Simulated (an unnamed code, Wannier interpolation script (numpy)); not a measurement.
## SrTl: Hall response under strain

Aim: follow the Hall conductivities of SrTl as the cell is strained.

Main program and level: unnamed code; PBE, plane waves, spinors with spin–orbit coupling; Wannier interpolation.

The database entry behind the starting cell is an old determination (1933), so it need not match the best structure at ambient conditions.

### 1. Starting point

Symmetry: Pm-3m, No. 221, cubic system. The conventional cell has a = 4.032 Å, b = 4.032 Å, c = 4.032 Å, α = 90.00°, β = 90.00°, γ = 90.00°. Nearest to Sr lie 8 Tl at 3.49 Å. Nearest to Tl lie 8 Sr at 3.49 Å. Farther neighbours are not listed.

The cell is taken from the Crystallography Open Database. 

### 2. Self-consistent run, the unnamed code

Without spin–orbit coupling the spin Hall conductivity of a non-magnetic crystal vanishes, so the run uses two-component states. It also sets the energy scale for the windows of the Wannier step. A path through the zone is solved too, as a test for the model.

File input.yaml:

```yaml
crystal:
  lattice:
    - [4.032, 0.0, 0.0]
    - [0.0, 4.032, 0.0]
    - [0.0, 0.0, 4.032]
  atoms:
    - { symbol: Sr, position: [0.0, 0.0, 0.0] }
    - { symbol: Tl, position: [0.5, 0.5, 0.5] }
kpoints:
  mp_grid: { grid: [5, 5, 5] }
  band_path:
    path:
      - [0.0, 0.0, 0.0]
      - [0.0, 0.5, 0.0]
      - [0.5, 0.5, 0.0]
      - [0.0, 0.0, 0.0]
      - [0.5, 0.5, 0.5]
      - [0.0, 0.5, 0.0]
    npoints: 15
scf:
  occupations: { method: fermi_dirac, width: 0.05 }
  n_extra_bands: 23
  max_iter: 120
hamiltonian:
  xc: pbe
magnetization:
  noncollinear: true
  spin_orbit: true
output:
  write_bands: true
  eigenvalues: true
checkpoint:
  write: ck
```

On the command line:

```
$ dft run input.yaml --threads 4 --pin off --max-ram 9216MiB --backend cpu --events-out ev --progress --plain --runs-dir out
```

Numbers of over 12 decimals in the logs are rounded to 6 here.

Log:

```text
scf.n_extra_bands = 23 over 23 filled bands (N_el = 23.0): the run solves 46 bands
Engine: dft, x86_64-unknown-linux-gnu
Pseudopotentials: kind: paw_fr
Pseudopotential: Sr, paw_fr, valence charge 10, recommended cutoff 420 eV (normal), Sr.paw#standard-fr
Pseudopotential: Tl, paw_fr, valence charge 13, recommended cutoff 420 eV (normal), Tl.paw#standard-fr
Functional definition: PBE
[...]
k-point 0: bands = [... 19 lower, 1.2334, 10.2918, 10.2918, 10.2918, 10.2918, 10.8493, 10.8493, 12.3910, ... 19 higher]
  k-point 1: bands = [... 19 lower, 1.6251, 8.6324, 8.6324, 10.4031, 10.4031, 10.9264, 10.9264, 11.6888, ... 19 higher]
  k-point 2: bands = [... 19 lower, 2.5340, 6.4452, 6.4452, 10.4296, 10.4296, 10.6121, 10.6121, 11.0028, ... 19 higher]
  k-point 9: bands = [... 19 lower, 3.9369, 7.4381, 7.4381, 8.1087, 8.1087, 8.6027, 8.6027, 12.4573, ... 19 higher]
[key lines of the parts left out:]
SCF converged after 7 iterations
Magnetization: |M| = 0.0000 μB,  M = (+0.0000, +0.0000, +0.0000) μB
Free energy (F): -15025.724479 eV
Fermi energy:    9.204217 eV
```

Elapsed: 5.5 s, on 4 threads of AMD EPYC 9R14 (Zen 4), shared host; peak memory 0.61 GiB.

Read from the output:

* Fermi energy: 9.204 eV

The run, held to time reversal, converged; its Fermi energy lies at 9.20 eV on this program's zero.

### 3. The Wannier set

Hall sums need up to millions of k-points, far too many to solve directly. Wannier functions carry the Hamiltonian from a coarse mesh to any point. States in the frozen window are kept exactly on the mesh, and the wide outer window gives the s and p orbitals states to project on.

Trial orbitals: Sr 5s, Sr 5p, Sr 4d, Tl 6s and Tl 6p (26 spinor functions). The windows are counted from the Fermi energy of the run before: outer to 24.3 eV above it, frozen to 3.0 eV.

input.yaml, the sections that differ from step 2:

```yaml
kpoints:
  mp_grid: { grid: [5, 5, 5] }
checkpoint:
  read: ck
output:
  wannier:
    kmesh: [4, 4, 4]
    projections:
      - { species: Sr, l: s, shell: 5 }
      - { species: Sr, l: p, shell: 5 }
      - { species: Sr, l: d, shell: 4 }
      - { species: Tl, l: s, shell: 6 }
      - { species: Tl, l: p, shell: 6 }
    seedname: w
    disentanglement: { window: [1.08, 33.5], frozen_window: [1.08, 12.2] }
# crystal, scf, hamiltonian, magnetization: as in step 2
```

Log:

```text
Sr: the file doesn't list 4d, so it is added from the neutral free atom; the dataset's partial waves leave at most 4.5e-5 of an orbital's norm unspanned inside its sphere
Sr: the file doesn't list 5p, so it is added from the neutral free atom; the dataset's partial waves leave at most 1.3e-4 of an orbital's norm unspanned inside its sphere
[...]
Crystal: 2 atoms, lattice volume = 65.548 Å³
[...]
k-point 0: bands = [... 19 lower, 1.2334, 10.2919, 10.2919, 10.2919, 10.2919, 10.8493, 10.8493, 12.3910, ... 19 higher]
  k-point 1: bands = [... 19 lower, 1.6251, 8.6324, 8.6324, 10.4032, 10.4032, 10.9264, 10.9264, 11.6888, ... 19 higher]
  k-point 2: bands = [... 19 lower, 2.5340, 6.4452, 6.4452, 10.4296, 10.4296, 10.6121, 10.6121, 11.0028, ... 19 higher]
  k-point 9: bands = [... 19 lower, 3.9369, 7.4381, 7.4381, 8.1087, 8.1087, 8.6027, 8.6027, 12.4573, ... 19 higher]
[key lines of the parts left out:]
SCF converged after 2 iterations
Magnetization: |M| = 0.0000 μB,  M = (+0.0000, +0.0000, +0.0000) μB
Free energy (F): -15025.724479 eV
Fermi energy:    9.204212 eV
```

It took 10 s on 4 threads; peak memory 0.77 GiB.

The run warns that some states missed the solver's threshold; the test on the path below shows whether that reached the model.

The run wrote the overlaps, projections and energies for the next step.

### 4. Berry-phase sums

Now the model is summed over the zone. Several meshes show the convergence; the finer ones use the symmetry of the state to skip equivalent points.

A script picks the subspace from the projections, lowers the spread by a short descent, and takes spin and orbital operators from the orthonormalised projections. Pairs of states closer than 0.02 eV are damped in the spin and orbital sums (the key broadening serves the optics alone). Meshes are rounded to multiples of the Wannier mesh, and the results are averaged over the point group, which imposes its zeros and equalities. The tops of the windows are set anew from the energies on the Wannier mesh. The key l_leaves_out drops the listed p shells from the orbital operator. 

File berry.in:

```
seed = w
model = projections
fermi_energy = 9.20422
temperature = 300
threads = 4
electrons = 5
meshes = 24 24 24  52 52 52  76 76 76
reduce_mesh = true
outer_window = 1.08 32.55
frozen_window = 1.08 12.20
subspace_iterations = 15
spread_steps = 150
start = atomic
l_leaves_out = 2  # p shells of the metals
broadening = 0.1
bands_file = bands.tsv
path = 0 0 0  0 0.5 0  0.5 0.5 0  0 0 0  0.5 0.5 0.5  0 0.5 0
check_window = 1.5
```

On the command line:

```
$ python berry.py berry.in
```

Log:

```text
Wannier interpolation of Berry-phase quantities

 bands 80, functions 26, k-points 64 (4 4 4), neighbours 6
 states in the outer window: 54 to 58; frozen: 8 to 12
 subspace: Omega_I = 40.6314 A^2 after 15 iterations; least singular value of the projections 9.35e-02; spread descent 31 steps; share on the trial orbitals 0.9874
 total spread 66.5581 A^2
   n      centre (A)                     spread (A^2)
   1    0.0000    0.0000    0.0000     2.8131
   2    0.0000    0.0000    0.0000     2.8131
   3    0.0000    0.0000    0.0000     3.6201
   4    0.0000    0.0000    0.0000     3.6201
   5    0.0000    0.0000    0.0000     3.6194
   6    0.0000    0.0000    0.0000     3.6194
[...]
sums are averaged over 96 operations of the point group (48 with time reversal)
 Fermi level of the model for 5 electrons at 300 K: 9.0290 eV (-175 meV from the typed one)

 bands on the path within 1.5 eV of the Fermi level: miss against the run's own, r.m.s. 15.6 meV, largest 52 meV (564 levels)
 model ready after 4 s

 anomalous Hall conductivity at the Fermi level (S/cm)
   mesh            T = 0: yz          zx          xy    |  T: yz          zx          xy       seconds   points summed
   24   24   24          0.0         0.0         0.0  |         0.0         0.0         0.0       3.0     13824
   52   52   52          0.0         0.0         0.0  |         0.0         0.0         0.0       1.3      5376
   76   76   76          0.0         0.0         0.0  |         0.0         0.0         0.0       3.2     14080
 mesh 24 24 24: spin Hall z:xy x:yz y:zx     119.1     119.1     119.1; orbital     874.2     874.2     874.2; Nernst   0.000   0.000   0.000
 mesh 52 52 52: spin Hall z:xy x:yz y:zx     111.3     111.3     111.3; orbital     874.9     874.9     874.9; Nernst   0.000   0.000   0.000
 mesh 76 76 76: spin Hall z:xy x:yz y:zx     111.9     111.9     111.9; orbital     874.7     874.7     874.7; Nernst   0.000   0.000   0.000
 largest part removed by the averaging on the shifted mesh 24 24 24 (noise of model and mesh): ahc 0, shc 3, ohc 6

 at the Fermi level, T = 300 K: states below 4.999, density of states 1.175 /eV a cell
[...]
plasma energies xx yy zz (eV):    5.009    5.009    5.009
[...]
spin Hall conductivity ((hbar/e) S/cm); rows current, columns field
   x         0.0        0.0        0.0
             0.0        0.0      111.9
             0.0     -111.9        0.0
   y         0.0        0.0     -111.9
             0.0        0.0        0.0
           111.9        0.0        0.0
   z         0.0      111.9        0.0
          -111.9        0.0        0.0
             0.0        0.0        0.0
 orbital (atom-centred) Hall conductivity ((hbar/e) S/cm); rows current, columns field
   x         0.0        0.0        0.0
             0.0        0.0      874.7
             0.0     -874.7        0.0
   y         0.0        0.0     -874.7
             0.0        0.0        0.0
           874.7        0.0        0.0
   z         0.0      874.7        0.0
          -874.7        0.0        0.0
             0.0        0.0        0.0
[...]
done after 11 s
```

It took 12 s on 4 threads; peak memory 0.24 GiB.

Counting electrons on the dense mesh moves the Fermi energy by -175 meV from the typed one; the mesh and smearing of the self-consistent run and the miss of the model all enter. All sums of the script use the moved value.

The model follows the run's bands within 1.5 eV of the Fermi energy to 16 meV r.m.s. and 52 meV at worst, inside the 50 and 400 meV that were set as limits.

On the meshes from coarse to fine the spin Hall component z:xy at 300 K reads 119, 111 and 112 (hbar/e) S/cm. The last step changes it by under 1 %, so at the Fermi energy the sum has settled for this model.

T = 300 K, mesh [76, 76, 76]. The spin Hall conductivity, z:xy = x:yz = y:zx by shift of the Fermi energy, zero at the neutral filling:

| shift of the Fermi energy (eV) | spin Hall conductivity, z:xy = x:yz = y:zx ((hbar/e) S/cm) |
| --- | --- |
| -1.50 | 45.5 |
| -1.40 | 28.2 |
| -1.35 | 2.4 |
| -1.25 | -53.1 |
| -1.20 | -74.2 |
| -1.10 | -124 |
| -1.00 | -143 |
| -0.95 | -145 |
| -0.85 | -142 |
| -0.75 | -122 |
| -0.70 | -98 |
| -0.60 | -7.1 |
| -0.55 | 37.4 |
| -0.45 | 84.3 |
| -0.35 | 106 |
| -0.30 | 113 |
| -0.20 | 118 |
| -0.10 | 117 |
| -0.05 | 114 |
| 0.00 | 112 |
| 0.05 | 109 |
| 0.10 | 112 |
| 0.20 | 209 |
| 0.30 | 266 |
| 0.35 | 272 |
| 0.45 | 267 |
| 0.55 | 241 |
| 0.60 | 222 |
| 0.70 | 138 |
| 0.75 | 113 |
| 0.85 | 61.4 |
| 0.95 | 16.2 |
| 1.00 | -3.4 |
| 1.10 | -35.5 |
| 1.20 | -42 |
| 1.25 | -22 |
| 1.35 | 10.4 |
| 1.40 | 16.5 |
| 1.50 | 27.1 |

### 5. SCF on spinors, the unnamed code

The cell is changed (volume strain +0.060, counted from the unstrained cell), and the chain is run anew.

The cell differs from the one that the last finished run ended in (a 4.032 → 4.111 Å, b 4.032 → 4.111 Å, c 4.032 → 4.111 Å).

input.yaml, the sections that differ from step 3:

```yaml
crystal:
  lattice:
    - [4.1110789, 0.0, 0.0]
    - [0.0, 4.1110789, 0.0]
    - [0.0, 0.0, 4.1110789]
  atoms:
    - { symbol: Sr, position: [0.0, 0.0, 0.0] }
    - { symbol: Tl, position: [0.5, 0.5, 0.5] }
kpoints:
  mp_grid: { grid: [5, 5, 5] }
  band_path:
    path:
      - [0.0, 0.0, 0.0]
      - [0.0, 0.5, 0.0]
      - [0.5, 0.5, 0.0]
      - [0.0, 0.0, 0.0]
      - [0.5, 0.5, 0.5]
      - [0.0, 0.5, 0.0]
    npoints: 15
output:
  write_bands: true
  eigenvalues: true
checkpoint:
  write: ck
# scf, hamiltonian, magnetization: as in step 3
```

On the command line:

```
$ dft run input.yaml --threads 4 --pin off --max-ram 9216MiB --backend cpu --events-out ev --progress --plain --runs-dir out
```

Log:

```text
[...]
Crystal: 2 atoms, lattice volume = 69.481 Å³
Basis set: ecut = 420 eV, 1357 PW (Γ)
Bands: 46, of which v1, the nominal top of the filled ones, is band 23 counted from 1 (22 counted from 0)
Symmetry: 48 space group operations + 48 with time reversal
[...]
k-points: 10 of 125
Projection manifold: j_resolved (fully-relativistic pseudo-atomic orbitals)
[...]
k-point 0: bands = [... 19 lower, 0.7928, 9.6559, 9.6559, 9.6559, 9.6559, 10.0902, 10.0902, 11.5715, ... 19 higher]
  k-point 1: bands = [... 19 lower, 1.1514, 7.9668, 7.9668, 9.7706, 9.7706, 10.2048, 10.2048, 10.9471, ... 19 higher]
  k-point 2: bands = [... 19 lower, 1.9733, 5.8870, 5.8870, 9.7611, 9.7611, 9.9867, 9.9867, 10.3238, ... 19 higher]
  k-point 9: bands = [... 19 lower, 3.2989, 6.9100, 6.9100, 7.5672, 7.5672, 7.9742, 7.9742, 11.5870, ... 19 higher]
[key lines of the parts left out:]
SCF converged after 7 iterations
Magnetization: |M| = 0.0000 μB,  M = (+0.0000, +0.0000, +0.0000) μB
Free energy (F): -15025.738935 eV
Fermi energy:    8.570781 eV
```

Elapsed: 5.2 s, on 4 threads; peak memory 0.63 GiB.

This step gave:

| Item | Value |
| --- | --- |
| Fermi energy | 8.571 eV |

The run, held to time reversal, converged; its Fermi energy lies at 8.57 eV on this program's zero.

### 6. The Wannier set

The Wannier step is made anew for this run.

Trial orbitals: Sr 5s, Sr 5p, Sr 4d, Tl 6s and Tl 6p (26 spinor functions). The windows are counted from the Fermi energy of the run before: outer to 23.4 eV above it, frozen to 3.0 eV.

input.yaml, the sections that differ from step 5:

```yaml
kpoints:
  mp_grid: { grid: [5, 5, 5] }
checkpoint:
  read: ck
output:
  wannier:
    kmesh: [4, 4, 4]
    projections:
      - { species: Sr, l: s, shell: 5 }
      - { species: Sr, l: p, shell: 5 }
      - { species: Sr, l: d, shell: 4 }
      - { species: Tl, l: s, shell: 6 }
      - { species: Tl, l: p, shell: 6 }
    seedname: w
    disentanglement: { window: [0.64, 31.94], frozen_window: [0.64, 11.57] }
# crystal, scf, hamiltonian, magnetization: as in step 5
```

Log:

```text
[...]
Crystal: 2 atoms, lattice volume = 69.481 Å³
Basis set: ecut = 420 eV, 1357 PW (Γ)
Bands: 46, of which v1, the nominal top of the filled ones, is band 23 counted from 1 (22 counted from 0)
Symmetry: 48 space group operations + 48 with time reversal
[...]
k-points: 10 of 125
Projection manifold: j_resolved (fully-relativistic pseudo-atomic orbitals)
[...]
k-point 0: bands = [... 19 lower, 0.7928, 9.6559, 9.6559, 9.6559, 9.6559, 10.0901, 10.0901, 11.5715, ... 19 higher]
  k-point 1: bands = [... 19 lower, 1.1514, 7.9668, 7.9668, 9.7706, 9.7706, 10.2048, 10.2048, 10.9471, ... 19 higher]
  k-point 2: bands = [... 19 lower, 1.9733, 5.8870, 5.8870, 9.7611, 9.7611, 9.9867, 9.9867, 10.3238, ... 19 higher]
  k-point 9: bands = [... 19 lower, 3.2989, 6.9100, 6.9100, 7.5672, 7.5672, 7.9742, 7.9742, 11.5870, ... 19 higher]
[key lines of the parts left out:]
SCF converged after 2 iterations
Magnetization: |M| = 0.0000 μB,  M = (+0.0000, +0.0000, +0.0000) μB
Free energy (F): -15025.738935 eV
Fermi energy:    8.570775 eV
```

It took 11 s on 4 threads; peak memory 0.78 GiB; 38 s of CPU time.

The run warns that some states missed the solver's threshold; the test on the path below shows whether that reached the model.

The run wrote the overlaps, projections and energies for the next step.

### 7. Interpolation on dense meshes

The script again builds its own model from the overlaps and sums it.

berry.in, as its differences from that of step 4:

```diff
@@ -2,3 +2,3 @@
 model = projections
-fermi_energy = 9.20422
+fermi_energy = 8.57078
 temperature = 300
@@ -8,4 +8,4 @@
 reduce_mesh = true
-outer_window = 1.08 32.55
-frozen_window = 1.08 12.20
+outer_window = 0.64 31.23
+frozen_window = 0.64 11.57
 subspace_iterations = 15
```

On the command line:

```
$ python berry.py berry.in
```

Log:

```text
Wannier interpolation of Berry-phase quantities

 bands 80, functions 26, k-points 64 (4 4 4), neighbours 6
 states in the outer window: 54 to 58; frozen: 8 to 12
 subspace: Omega_I = 41.2308 A^2 after 15 iterations; least singular value of the projections 1.04e-01; spread descent 37 steps; share on the trial orbitals 0.9874
 total spread 68.0546 A^2
   n      centre (A)                     spread (A^2)
   1    0.0000    0.0000    0.0000     2.9119
   2    0.0000    0.0000    0.0000     2.9119
   3    0.0000    0.0000    0.0000     3.6769
   4    0.0000    0.0000    0.0000     3.6769
   5    0.0000    0.0000    0.0000     3.6760
   6    0.0000    0.0000    0.0000     3.6760
[...]
sums are averaged over 96 operations of the point group (48 with time reversal)
 Fermi level of the model for 5 electrons at 300 K: 8.3811 eV (-190 meV from the typed one)

 bands on the path within 1.5 eV of the Fermi level: miss against the run's own, r.m.s. 15.7 meV, largest 38 meV (590 levels)
 model ready after 3 s

 anomalous Hall conductivity at the Fermi level (S/cm)
   mesh            T = 0: yz          zx          xy    |  T: yz          zx          xy       seconds   points summed
   24   24   24          0.0         0.0         0.0  |         0.0         0.0         0.0       2.9     13824
   52   52   52          0.0         0.0         0.0  |         0.0         0.0         0.0       1.4      5376
   76   76   76          0.0         0.0         0.0  |         0.0         0.0         0.0       3.2     14080
 mesh 24 24 24: spin Hall z:xy x:yz y:zx     144.3     144.3     144.3; orbital     856.2     856.2     856.2; Nernst   0.000   0.000   0.000
 mesh 52 52 52: spin Hall z:xy x:yz y:zx     104.4     104.4     104.4; orbital     851.1     851.1     851.1; Nernst   0.000   0.000   0.000
 mesh 76 76 76: spin Hall z:xy x:yz y:zx     131.2     131.2     131.2; orbital     856.0     856.0     856.0; Nernst   0.000   0.000   0.000
 largest part removed by the averaging on the shifted mesh 24 24 24 (noise of model and mesh): ahc 0, shc 3, ohc 6

 at the Fermi level, T = 300 K: states below 5.000, density of states 1.204 /eV a cell
[...]
plasma energies xx yy zz (eV):    4.737    4.737    4.737
[...]
spin Hall conductivity ((hbar/e) S/cm); rows current, columns field
   x         0.0        0.0        0.0
             0.0        0.0      131.2
             0.0     -131.2        0.0
   y         0.0        0.0     -131.2
             0.0        0.0        0.0
           131.2        0.0        0.0
   z         0.0      131.2        0.0
          -131.2        0.0        0.0
             0.0        0.0        0.0
 orbital (atom-centred) Hall conductivity ((hbar/e) S/cm); rows current, columns field
   x         0.0        0.0        0.0
             0.0        0.0      856.0
             0.0     -856.0        0.0
   y         0.0        0.0     -856.0
             0.0        0.0        0.0
           856.0        0.0        0.0
   z         0.0      856.0        0.0
          -856.0        0.0        0.0
             0.0        0.0        0.0
[...]
done after 11 s
```

Elapsed: 11 s, on 4 threads; peak memory 0.24 GiB.

Counting electrons on the dense mesh moves the Fermi energy by -190 meV from the typed one; the mesh and smearing of the self-consistent run and the miss of the model all enter. All sums of the script use the moved value.

The model follows the run's bands within 1.5 eV of the Fermi energy to 16 meV r.m.s. and 38 meV at worst, inside the 50 and 400 meV that were set as limits.

On the meshes from coarse to fine the spin Hall component z:xy at 300 K reads 144, 104 and 131 (hbar/e) S/cm. The last step changes it by about 20 %, so the sum is not converged.

[end of part 1 of 2]

[Logs and program files are shortened in this print: banners, set-up blocks, solver, clock and traceback lines can be left out without a mark of their own.]

[Logs are printed without paths, hosts, clocks, repeated set-up lines and the standing remarks that a program may print on its own settings, such as how far it seeks lower states.]

[Hosts, paths, dates, database ids (printed as entryN), source tags and the programs' standing remarks are cut or masked in the printed files.]

[Where a cell is said to come from a database of computed structures, the database is the Materials Project.]

[Lattice constants of own cells that a recipe calls measured were typed without a cited source.]
